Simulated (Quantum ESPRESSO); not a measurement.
The O K edge of atom 5 in CaTiO3 (perovskite at 1598 K, I4/mcm), with 2 Ti at 1.95 Å (bent, 170°, site symmetry m2m), was computed in 2 ways: full core hole (charged cell) and no core hole. Program and functional: Quantum ESPRESSO XSpectra, PBEsol, Lorentzian half width 0.3 eV up to 4 eV, rising linearly to 2.5 eV at 25 eV; cells of 10 atoms.

Each run is counted from its own lowest empty level or Fermi level and scaled to a mean of 1 over its first 20 eV. (XSpectra's own axis starts at xe0, in the gap; it has been shifted.)

```csv
E (eV),run 1,run 2
-2.0,0.04,0.04
-1.0,0.07,0.07
0.0,0.19,0.18
1.0,1.01,0.79
2.0,0.86,1.58
3.0,0.84,0.56
4.0,1.38,1.18
5.0,2.07,2.03
6.0,1.02,1.44
7.0,0.73,1.03
8.0,0.81,0.83
9.0,0.91,0.81
10.0,1.00,0.87
11.0,1.01,0.91
12.0,1.10,0.96
13.0,1.26,1.03
14.0,1.27,1.18
15.0,1.05,1.16
16.0,0.84,0.93
17.0,0.76,0.79
18.0,0.74,0.73
19.0,0.77,0.73
20.0,0.82,0.77
21.0,0.82,0.78
22.0,0.78,0.74
23.0,0.73,0.69
24.0,0.67,0.63
25.0,0.62,0.59
26.0,0.60,0.56
27.0,0.60,0.55
28.0,0.62,0.55
29.0,0.64,0.55
30.0,0.66,0.55
31.0,0.68,0.55
32.0,0.70,0.55
```

Question: Which run is which?

Run 1: full core hole (charged cell) (area from −2 to 6 eV 7.1, main maxima 1.3 eV (1.46), 4.8 eV (2.16), 13.5 eV (1.30) and 20.6 eV (0.83)). Run 2: no core hole (area from −2 to 6 eV 7.0, main maxima 1.9 eV (1.70), 4.9 eV (2.03), 14.5 eV (1.21) and 20.7 eV (0.78)). With each curve scaled to its own mean, the area from −2 to 6 eV with the hole is 7.1 against 7.0, and the centre of weight from −1 to 20 eV moves by +0.1 eV (first and strongest maxima below 20 eV: 1.9 eV (1.70), 4.9 eV (2.03) and 14.5 eV (1.21) without the hole, 1.3 eV (1.46), 4.8 eV (2.16) and 13.5 eV (1.30) with it); the shape changes all the same, by 19 % r.m.s.

Wall times in the study that this comes from, which may hold more runs than are used here (PBEsol, CaTiO3, 10 atoms, cutoff 52 Ry), on shared hosts:

| program | run | k-mesh | core hole | hardware | wall time |
| --- | --- | --- | --- | --- | --- |
| Quantum ESPRESSO's pw.x | SCF | 7×7×7 | – | 4 MPI ranks of AMD EPYC 9R45 (Zen 5) | 2.8 min |
| Quantum ESPRESSO's xspectra.x | a stored spectrum broadened anew | 6×6×6 | – | 1 thread of AMD EPYC 9R45 (Zen 5) | 4.5 s |
| Quantum ESPRESSO's pw.x | SCF | 5×5×5 | FCH | 4 MPI ranks of AMD EPYC 9R45 (Zen 5) | 48 s |
| Quantum ESPRESSO's xspectra.x | a stored spectrum broadened anew | 6×6×6 | FCH | 1 thread of AMD EPYC 9R45 (Zen 5) | 4.4 s |

Each time is that of one step. Some steps read the files of earlier runs, which need not all be listed here.

[Banner, clock and machine lines of the logs are left out without a mark of their own.]

[Logs are printed without paths, hosts, clocks, repeated set-up lines and the standing remarks that a program may print on its own settings, such as how far it seeks lower states.]

[Hosts, paths, dates, database ids (printed as entryN), source tags and the programs' standing remarks are cut or masked in the printed files.]

[Lists of maxima count a maximum above −3 eV only where it reaches 4 % of the highest in the window and stands out from its surroundings by 2 % of it (1.5 % where it reaches 55 %); shoulders and weaker maxima are passed over, and of the rest the first, up to two pre-edge ones and the few strongest are named.]

[This study's Quantum ESPRESSO runs used version 7.5.]
